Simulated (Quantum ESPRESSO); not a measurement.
# ZrB2 (P6/mmm): phonons by level of theory, part 3 of 4

Aim: how far do the phonons of ZrB2 (P6/mmm) hang on the functional and the potentials?

Quantum ESPRESSO 7.5; DFT LDA, scalar-relativistic, plane waves, PseudoDojo norm-conserving pseudopotentials.

So far. Step 9 (Linear response at Γ, PBE, PseudoDojo NC): The acoustic modes at Γ come out as far as 0.8 cm⁻¹ from zero, where they should vanish, a small numerical error. Step 10 (Zone-centre analysis, PBE, PseudoDojo NC): With PBE and PseudoDojo NC the highest optical mode lies at 769 cm⁻¹, -3.6 % from the first level, in a cell 4.0 % larger.

**11. A frozen mode, PBE, PseudoDojo NC**

Level of this step: DFT PBE, scalar-relativistic, plane waves, PseudoDojo norm-conserving pseudopotentials (Quantum ESPRESSO).

The atoms are moved along one mode, by 0.015 Å at most in any Cartesian component, and the restoring forces give its frequency without the response code: a check of the response kernel of this functional.

File frozen.in:

```
 &control
    calculation='scf',
    prefix='x',
    outdir='./tmp',
    pseudo_dir='./pseudo',
    tprnfor=.true.,
 /
 &system
    ibrav=0,
    nat=3,
    ntyp=2,
    ecutwfc=76.0,
    occupations='smearing',
    smearing='mv',
    degauss=0.02,
 /
 &electrons
    conv_thr=1.0d-11,
    mixing_beta=0.7,
    electron_maxstep=100,
 /
ATOMIC_SPECIES
 Zr     91.2240  Zr.upf
 B      10.8100  B.upf
CELL_PARAMETERS angstrom
     3.171261958    0.000000000    0.000000000
    -1.585630979    2.746393418    0.000000000
     0.000000000    0.000000000    3.542059985
ATOMIC_POSITIONS crystal
 Zr     0.000000000   0.000000000   0.000000000
 B      0.338219658   0.672128375   0.500000000
 B      0.661780342   0.327871625   0.500000000
K_POINTS automatic
 15 15 10 0 0 0
```

Command:

```
OMP_NUM_THREADS=1 mpirun -n 4 pw.x -nk 4 -in frozen.in > frozen.out
```

The program printed:

```text
[banner, memory and clock lines left out]
Program PWSCF v.7.5

     Message from routine setup:
     using ibrav=0 with symmetry is DISCOURAGED, use correct ibrav instead

     G-vector sticks info

     bravais-lattice index     =            0
     lattice parameter (alat)  =       5.9928  a.u.
     unit-cell volume          =     208.1840 (a.u.)^3
     number of atoms/cell      =            3
     number of atomic types    =            2
     number of electrons       =        18.00
     number of Kohn-Sham states=           13
     kinetic-energy cutoff     =      76.0000  Ry
     charge density cutoff     =     304.0000  Ry
     scf convergence threshold =      1.0E-11
     mixing beta               =       0.7000
     number of iterations used =            8  plain     mixing
     Exchange-correlation= PBE
                           (   1   4   3   4   0   0   0)

     celldm(1)=   5.992817  celldm(2)=   0.000000  celldm(3)=   0.000000
     celldm(4)=   0.000000  celldm(5)=   0.000000  celldm(6)=   0.000000

     crystal axes: (cart. coord. in units of alat)
               a(1) = (   1.000000   0.000000   0.000000 )
               a(2) = (  -0.500000   0.866025   0.000000 )
               a(3) = (   0.000000   0.000000   1.116924 )

     reciprocal axes: (cart. coord. in units 2 pi/alat)
               b(1) = (  1.000000  0.577350 -0.000000 )
               b(2) = (  0.000000  1.154701  0.000000 )
               b(3) = (  0.000000 -0.000000  0.895316 )

     PseudoPot. # 1 for Zr read from file:
     ./pseudo/Zr.upf
     Pseudo is Norm-conserving + core correction, Zval = 12.0
     Using radial grid of 1622 points,  6 beta functions with:
                l(1) =   0
                l(2) =   0
                l(3) =   1
                l(4) =   1
                l(5) =   2
                l(6) =   2

     PseudoPot. # 2 for B  read from file:
     ./pseudo/B.upf
     Pseudo is Norm-conserving + core correction, Zval =  3.0
     Using radial grid of 1534 points,  4 beta functions with:
                l(1) =   0
                l(2) =   0
                l(3) =   1
                l(4) =   1

     atomic species   valence    mass     pseudopotential
     Zr               12.00    91.22400     Zr( 1.00)
     B                 3.00    10.81000     B ( 1.00)

      4 Sym. Ops., with inversion, found

   Cartesian axes

     site n.     atom                  positions (alat units)
         1        Zr     tau(   1) = (   0.0000000   0.0000000   0.0000000  )
         2        B      tau(   2) = (   0.0021555   0.5820802   0.5584622  )
         3        B      tau(   3) = (   0.4978445   0.2839452   0.5584622  )

     number of k points=   678  Marzari-Vanderbilt smearing, width (Ry)=  0.0200

     Number of k-points >= 100: set verbosity='high' to print them.

     Dense  grid:    18589 G-vectors     FFT dimensions: (  36,  36,  40)

     Initial potential from superposition of free atoms

     starting charge      17.9971, renormalised to      18.0000
     Starting wfcs are   18 randomized atomic wfcs

     per-process dynamical memory:    99.8 Mb

     Self-consistent Calculation

     iteration #  1     ecut=    76.00 Ry     beta= 0.70
     Davidson diagonalization with overlap
     ethr =  1.00E-02,  avg # of iterations =  2.1

     total energy              =    -113.11688955 Ry
     estimated scf accuracy    <       0.24935314 Ry

     iteration #  2     ecut=    76.00 Ry     beta= 0.70
     Davidson diagonalization with overlap
     ethr =  1.39E-03,  avg # of iterations =  3.6

     total energy              =    -113.17669934 Ry
     estimated scf accuracy    <       0.23131787 Ry

     iteration #  3     ecut=    76.00 Ry     beta= 0.70
     Davidson diagonalization with overlap
     ethr =  1.29E-03,  avg # of iterations =  2.0

     total energy              =    -113.22732258 Ry
     estimated scf accuracy    <       0.00051203 Ry

     iteration #  4     ecut=    76.00 Ry     beta= 0.70
     Davidson diagonalization with overlap
     c_bands:  1 eigenvalues not converged
     c_bands:  1 eigenvalues not converged
     c_bands:  1 eigenvalues not converged
     c_bands:  1 eigenvalues not converged
     c_bands:  1 eigenvalues not converged
     c_bands:  1 eigenvalues not converged
     ethr =  2.84E-06,  avg # of iterations =  8.4

     total energy              =    -113.22859511 Ry
     estimated scf accuracy    <       0.00080267 Ry

     iteration #  5     ecut=    76.00 Ry     beta= 0.70
     Davidson diagonalization with overlap
     ethr =  2.84E-06,  avg # of iterations =  2.8

     total energy              =    -113.22874826 Ry
     estimated scf accuracy    <       0.00000353 Ry

     iteration #  6     ecut=    76.00 Ry     beta= 0.70
     Davidson diagonalization with overlap
     ethr =  1.96E-08,  avg # of iterations =  5.1

     total energy              =    -113.22875303 Ry
     estimated scf accuracy    <       0.00000362 Ry

     iteration #  7     ecut=    76.00 Ry     beta= 0.70
     Davidson diagonalization with overlap
     ethr =  1.96E-08,  avg # of iterations =  2.0

     total energy              =    -113.22875349 Ry
     estimated scf accuracy    <       0.00000010 Ry

     iteration #  8     ecut=    76.00 Ry     beta= 0.70
     Davidson diagonalization with overlap
     ethr =  5.79E-10,  avg # of iterations =  4.5

     total energy              =    -113.22875356 Ry
     estimated scf accuracy    <       0.00000002 Ry

     iteration #  9     ecut=    76.00 Ry     beta= 0.70
     Davidson diagonalization with overlap
     ethr =  1.37E-10,  avg # of iterations =  2.0

     total energy              =    -113.22875356 Ry
     estimated scf accuracy    <          1.3E-09 Ry

     iteration # 10     ecut=    76.00 Ry     beta= 0.70
     Davidson diagonalization with overlap
     ethr =  7.01E-12,  avg # of iterations =  4.1

     End of self-consistent calculation

     Number of k-points >= 100: set verbosity='high' to print the bands.

     the Fermi energy is    15.7885 ev

!    total energy              =    -113.22875356 Ry
     estimated scf accuracy    <          4.3E-12 Ry
     smearing contrib. (-TS)   =       0.00006746 Ry
     internal energy E=F+TS    =    -113.22882102 Ry

     The total energy is F=E-TS. E is the sum of the following terms:
     one-electron contribution =      -4.04720367 Ry
     hartree contribution      =      12.42391381 Ry
     xc contribution           =     -25.12701372 Ry
     ewald contribution        =     -96.47851744 Ry

     convergence has been achieved in  10 iterations

     Forces acting on atoms (cartesian axes, Ry/au):

     atom    1 type  1   force =     0.00000000    0.00000000    0.00000000
     atom    2 type  2   force =    -0.00582660   -0.01409094    0.00000000
     atom    3 type  2   force =     0.00582660    0.01409094    0.00000000

     Total force =     0.021564     Total SCF correction =     0.000000

     XML data file, charge density, pseudopotentials, collected wavefunctions
```

Run time: 2.9 min. Hardware: 4 MPI ranks of Intel Xeon at 2.50GHz (Skylake/Cascade Lake), shared host.

This step gave:

```
frequency from the forces      : 773.2 cm⁻¹
frequency from linear response : 768.8 cm⁻¹
```

The forces give 773.2 cm⁻¹ against 768.8 cm⁻¹ from linear response after the sum rule.

**12. Check by a frozen phonon, PBE, PseudoDojo NC**

The atoms are moved along one mode, by 0.015 Å at most in any Cartesian component, and the restoring forces give its frequency without the response code: a check of the response kernel of this functional.

Edit frozen.in of step 11 so:

```diff
@@ -29,5 +29,5 @@
 ATOMIC_POSITIONS crystal
- Zr     0.000000000   0.000000000   0.000000000
- B      0.338219658   0.672128375   0.500000000
- B      0.661780342   0.327871625   0.500000000
+ Zr    -0.000004951  -0.001294311   0.000000000
+ B      0.333354974   0.672128375   0.500000000
+ B      0.666688307   0.338795042   0.500000000
 K_POINTS automatic
```

The program printed:

```text
[banners, grids, parts of the stress and lines that vanish by symmetry left out]
[banner, memory and clock lines left out]
Program PWSCF v.7.5

[...]
kinetic-energy cutoff     =      76.0000  Ry
     charge density cutoff     =     304.0000  Ry
     scf convergence threshold =      1.0E-11
[...]
Exchange-correlation= PBE
                           (   1   4   3   4   0   0   0)
[...]
2 Sym. Ops. (no inversion) found
[...]
number of k points=   678  Marzari-Vanderbilt smearing, width (Ry)=  0.0200
[...]
c_bands:  1 eigenvalues not converged
     c_bands:  1 eigenvalues not converged
     c_bands:  1 eigenvalues not converged
     c_bands:  1 eigenvalues not converged
     c_bands:  1 eigenvalues not converged
     c_bands:  1 eigenvalues not converged
     c_bands:  1 eigenvalues not converged
[...]
End of self-consistent calculation
[...]
the Fermi energy is    15.7885 ev
!    total energy              =    -113.22900781 Ry
[...]
convergence has been achieved in  10 iterations
[...]
atom    1 type  1   force =    -0.00537608    0.00938553    0.00000000
     atom    2 type  2   force =     0.00275006   -0.00465639    0.00000000
     atom    3 type  2   force =     0.00262602   -0.00472914    0.00000000
     Total force =     0.013247     Total SCF correction =     0.000000

     XML data file, charge density, pseudopotentials, collected wavefunctions
```

Run time: 2.9 min. Hardware: 4 MPI ranks; 12 min of CPU time.

Read from the output:

```yaml
frequency_from_the_forces: 449.8 cm⁻¹
frequency_from_linear_response: 449.9 cm⁻¹
```

The forces give 449.8 cm⁻¹ against 449.9 cm⁻¹ from linear response after the sum rule.

**13. Relaxation, PBEsol, PseudoDojo NC**

The potential files change with the level, under the same file names as before.

This step: DFT PBEsol, scalar-relativistic, plane waves, PseudoDojo norm-conserving pseudopotentials (Quantum ESPRESSO 7.5).

File relax.in:

```
 &control
    calculation='vc-relax',
    prefix='x',
    outdir='./tmp',
    pseudo_dir='./pseudo',
    tprnfor=.true.,
    tstress=.true.,
    forc_conv_thr=2.0d-05,
    etot_conv_thr=1.0d-07,
    nstep=40,
 /
 &system
    ibrav=0,
    nat=3,
    ntyp=2,
    ecutwfc=91,
    occupations='smearing',
    smearing='mv',
    degauss=0.02,
 /
 &electrons
    conv_thr=1.0d-11,
    mixing_beta=0.7,
    electron_maxstep=100,
 /
 &ions
 /
 &cell
    press_conv_thr=0.2,
 /
ATOMIC_SPECIES
 Zr     91.2240  Zr.upf
 B      10.8100  B.upf
CELL_PARAMETERS angstrom
     3.133868010    0.000000000    0.000000000
    -1.566934005    2.714009309    0.000000000
     0.000000000    0.000000000    3.489019369
ATOMIC_POSITIONS crystal
 Zr     0.000000000   0.000000000   0.000000000
 B      0.333333333   0.666666667   0.500000000
 B      0.666666667   0.333333333   0.500000000
K_POINTS automatic
 15 15 10 0 0 0
```

Command:

```
OMP_NUM_THREADS=1 mpirun -n 4 pw.x -nk 4 -in relax.in > relax.out
```

The program printed:

```text
[banners, grids, parts of the stress and lines that vanish by symmetry left out]
[banner, memory and clock lines left out]
Program PWSCF v.7.5

[...]
kinetic-energy cutoff     =      91.0000  Ry
     charge density cutoff     =     364.0000  Ry
     scf convergence threshold =      1.0E-11
[...]
energy convergence thresh.=      1.0E-07
     force convergence thresh. =      2.0E-05
     press convergence thresh. =      2.0E-01
     Exchange-correlation= PBESOL
                           (   1   4  10   8   0   0   0)
[...]
24 Sym. Ops., with inversion, found
[...]
number of k points=   162  Marzari-Vanderbilt smearing, width (Ry)=  0.0200
[...]
End of self-consistent calculation
[...]
the Fermi energy is    16.3218 ev
!    total energy              =    -113.17782144 Ry
[...]
number of k points=   162  Marzari-Vanderbilt smearing, width (Ry)=  0.0200
[...]
c_bands:  1 eigenvalues not converged
     c_bands:  1 eigenvalues not converged
     c_bands:  1 eigenvalues not converged
     c_bands:  1 eigenvalues not converged
[...]
c_bands:  1 eigenvalues not converged
     c_bands:  1 eigenvalues not converged
[...]
End of self-consistent calculation
[...]
the Fermi energy is    15.9930 ev
!    total energy              =    -113.17853595 Ry
[...]
convergence has been achieved in  13 iterations
[...]
atom    1 type  1   force =     0.00000000   -0.00000000   -0.00000000
     atom    2 type  2   force =    -0.00000000   -0.00000000    0.00000000
     atom    3 type  2   force =     0.00000000    0.00000000   -0.00000000
     Total force =     0.000000     Total SCF correction =     0.000000
[...]
total   stress  (Ry/bohr**3)                   (kbar)     P=        0.03
[...]
XML data file, charge density, pseudopotentials, collected wavefunctions
```

It took 4.5 min on 4 MPI ranks; 18 min of CPU time.

Relaxation path:

```csv
step,energy less that of the first step (eV),largest force (eV/Å),pressure (GPa),volume (Å³)
1,0.0000,0.0000,5.21,29.68
2,-0.0087,0.0000,-1.61,30.47
3,-0.0097,0.0000,-0.05,30.28
4,-0.0097,0.0000,0.00,30.27
5,-0.0097,0.0000,0.00,30.27
6,-0.0097,0.0000,0.00,30.27
```

```csv
"conventional cell, symmetrised",before,after,change
a (Å),3.134,3.157,+0.7 %
b (Å),3.134,3.157,+0.7 %
c (Å),3.489,3.507,+0.5 %
volume (Å³/atom),9.89,10.09,+2.0 %
```

Final coordinates:

```
CELL_PARAMETERS angstrom
3.15706 0.00000 0.00000
-1.57853 2.73409 0.00000
0.00000 0.00000 3.50700
ATOMIC_POSITIONS crystal
Zr 0.00000 0.00000 0.00000
B 0.33333 0.66667 0.50000
B 0.66667 0.33333 0.50000
```

Read from the output:

- volume per atom: 10.09 Å³
- pressure: 0.003000 GPa

The volume changes by +2.0 % from the cell with which this run began.

**14. Self-consistent run for the response, PBEsol, PseudoDojo NC**

File scf.in:

```
 &control
    calculation='scf',
    prefix='x',
    outdir='./tmp',
    pseudo_dir='./pseudo',
    tprnfor=.true.,
    tstress=.true.,
 /
 &system
    ibrav=0,
    nat=3,
    ntyp=2,
    ecutwfc=76.0,
    occupations='smearing',
    smearing='mv',
    degauss=0.02,
 /
 &electrons
    conv_thr=1.0d-12,
    mixing_beta=0.7,
    electron_maxstep=100,
 /
ATOMIC_SPECIES
 Zr     91.2240  Zr.upf
 B      10.8100  B.upf
CELL_PARAMETERS angstrom
     3.157060274    0.000000000    0.000000000
    -1.578530137    2.734094399    0.000000000
     0.000000000    0.000000000    3.507002625
ATOMIC_POSITIONS crystal
 Zr     0.000000000   0.000000000   0.000000000
 B      0.333333333   0.666666667   0.500000000
 B      0.666666667   0.333333333   0.500000000
K_POINTS automatic
 15 15 10 0 0 0
```

Command:

```
OMP_NUM_THREADS=1 mpirun -n 4 pw.x -nk 4 -in scf.in > scf.out
```

The program printed:

```text
[banners, grids, parts of the stress and lines that vanish by symmetry left out]
[banner, memory and clock lines left out]
Program PWSCF v.7.5

[...]
kinetic-energy cutoff     =      76.0000  Ry
     charge density cutoff     =     304.0000  Ry
     scf convergence threshold =      1.0E-12
[...]
Exchange-correlation= PBESOL
                           (   1   4  10   8   0   0   0)
[...]
24 Sym. Ops., with inversion, found
[...]
number of k points=   162  Marzari-Vanderbilt smearing, width (Ry)=  0.0200
[...]
End of self-consistent calculation
[...]
the Fermi energy is    15.9931 ev
!    total energy              =    -113.17847907 Ry
[...]
convergence has been achieved in  11 iterations
[...]
atom    1 type  1   force =     0.00000000    0.00000000   -0.00000000
     atom    2 type  2   force =     0.00000000    0.00000000    0.00000000
     atom    3 type  2   force =    -0.00000000   -0.00000000    0.00000000
     Total force =     0.000000     Total SCF correction =     0.000000
[...]
total   stress  (Ry/bohr**3)                   (kbar)     P=       -0.37
[...]
XML data file, charge density, pseudopotentials, collected wavefunctions
```

Elapsed: 51 s, on 4 MPI ranks; 3.4 min of CPU time.

Numbers from this step:

```yaml
pressure: -0.03733 GPa
```

**15. Linear response at Γ, PBEsol, PseudoDojo NC**

It starts from a fresh copy of the ground state of step 14.

File ph.in:

```
phonons
 &inputph
    prefix='x',
    outdir='./tmp',
    fildyn='g.dyn',
    tr2_ph=1.0d-18,
    alpha_mix(1)=0.4,
    nmix_ph=8,
 /
0.000000000000 0.000000000000 0.000000000000
```

Command:

```
OMP_NUM_THREADS=1 mpirun -n 4 ph.x -nk 4 -in ph.in > ph.out
```

The program printed:

```text
[banners, grids, parts of the stress and lines that vanish by symmetry left out]
[banner, memory and clock lines left out]
Program PHONON v.7.5

[...]
Exchange-correlation= PBESOL
                           (   1   4  10   8   0   0   0)
[...]
kinetic-energy cut-off    =      76.0000  Ry
     charge density cut-off    =     304.0000  Ry
     convergence threshold     =      1.0E-18
[...]
Exchange-correlation= PBESOL
                           (   1   4  10   8   0   0   0)
[...]
q = (   0.0000000   0.0000000   0.0000000 )
     25 Sym.Ops. (with q -> -q+G )
     G cutoff =  274.0800  (  18313 G-vectors)     FFT grid: ( 36, 36, 40)
     number of k points=   162  Marzari-Vanderbilt smearing, width (Ry)=  0.0200
[...]
Mode symmetry, D_6h(6/mmm) point group:
[...]
Representation #   1 mode #   1
[...]
End of self-consistent calculation
     Convergence has been achieved
     Representation #   2 modes #   2   3
[...]
Convergence has been achieved
     Representation #   6 modes #   8   9
[...]
End of self-consistent calculation
     Convergence has been achieved
[...]
q = (    0.000000000   0.000000000   0.000000000 )
[...]
freq (    1) =      -0.198427 [THz] =      -6.618824 [cm-1]
     freq (    2) =      -0.198427 [THz] =      -6.618824 [cm-1]
     freq (    3) =      -0.198058 [THz] =      -6.606505 [cm-1]
     freq (    4) =      13.863704 [THz] =     462.443372 [cm-1]
     freq (    5) =      13.863704 [THz] =     462.443372 [cm-1]
     freq (    6) =      14.429994 [THz] =     481.332796 [cm-1]
     freq (    7) =      16.976544 [THz] =     566.276558 [cm-1]
     freq (    8) =      23.720821 [THz] =     791.241405 [cm-1]
     freq (    9) =      23.720821 [THz] =     791.241405 [cm-1]
[...]
Mode symmetry, D_6h(6/mmm) point group:
     freq (   1-   1) =         -6.6  [cm-1]   --> A_2u            I
     freq (   2-   3) =         -6.6  [cm-1]   --> E_1u            I
     freq (   4-   5) =        462.4  [cm-1]   --> E_1u            I
     freq (   6-   6) =        481.3  [cm-1]   --> A_2u            I
     freq (   7-   7) =        566.3  [cm-1]   --> B_1g
     freq (   8-   9) =        791.2  [cm-1]   --> E_2g            R
```

It took 12 min on 4 MPI ranks.

This step gave:

```yaml
largest_acoustic_frequency_at_the_zone_centre_before_the_sum_rule: -6.62 cm⁻¹
highest_optical_zone_centre_mode_no_lo_to_term: 791.2 cm⁻¹
lowest_optical_zone_centre_mode: 462.4 cm⁻¹
```

The acoustic modes at Γ come out as far as 6.6 cm⁻¹ from zero, where they should vanish, a small numerical error.

**16. Modes with the sum rule, PBEsol, PseudoDojo NC**

File dynmat.in:

```
 &input
    fildyn='g.dyn',
    asr='crystal',
    fileig='dynmat.eig',
 /
```

Command:

```
dynmat.x -in dynmat.in > dynmat.out
```

The program printed:

```text
[banners, grids, parts of the stress and lines that vanish by symmetry left out]
[banner, memory and clock lines left out]
Program DYNMAT v.7.5

     Reading Dynamical Matrix from file g.dyn
     ...Force constants read
     ...epsilon and Z* not read (not found on file)
     Acoustic Sum Rule: || Z*(ASR) - Z*(orig)|| =    0.000000E+00
     Acoustic Sum Rule: ||dyn(ASR) - dyn(orig)||=    4.744756E-04
     A direction for q was not specified:TO-LO splitting will be absent

     Polarizability (A^3 units)
     multiply by 1.000000 for Clausius-Mossotti correction
         0.000000    0.000000    0.000000
         0.000000    0.000000    0.000000
         0.000000    0.000000    0.000000

     IR activities are in (D/A)^2/amu units

# mode   [cm-1]    [THz]      IR
    1     -0.00   -0.0000    0.0000
    2      0.00    0.0000    0.0000
[...]
8    791.24   23.7208    0.0000
    9    791.24   23.7208    0.0000

[end of the log left out, with the tail of the file of modes that dynmat.x writes under the same name]
```

Elapsed: 0.72 s, on 1 thread.

Read from the output:

| Item | Value |
| --- | --- |
| lowest optical zone-centre mode | 462.3 cm⁻¹ |

Unit eigenvectors of the mass-weighted matrix after the sum rule; no LO-TO term. The modes at Γ (shares of kinetic energy by element, %):

```csv
mode,frequency (cm⁻¹),symmetry,Zr %,B %
1,0.0,acoustic,81,19
2,0.0,acoustic,81,19
3,0.0,acoustic,81,19
4,462.3,E1u,19,81
5,462.3,E1u,19,81
6,481.2,A2u,19,81
7,566.3,B1g,0,100
8,791.2,E2g,0,100
9,791.2,E2g,0,100
```

With PBEsol and PseudoDojo NC the highest optical mode lies at 791 cm⁻¹, -0.8 % from the first level, in a cell 2.0 % larger.

(Part 3 of 4 ends here.)

[Host names and launcher messages were left out of these logs when they were recorded.]

[Logs are printed without paths, hosts, clocks, repeated set-up lines and the standing remarks that a program may print on its own settings, such as how far it seeks lower states.]

[Hosts, paths, dates, database ids (printed as entryN), source tags and the programs' standing remarks are cut or masked in the printed files.]
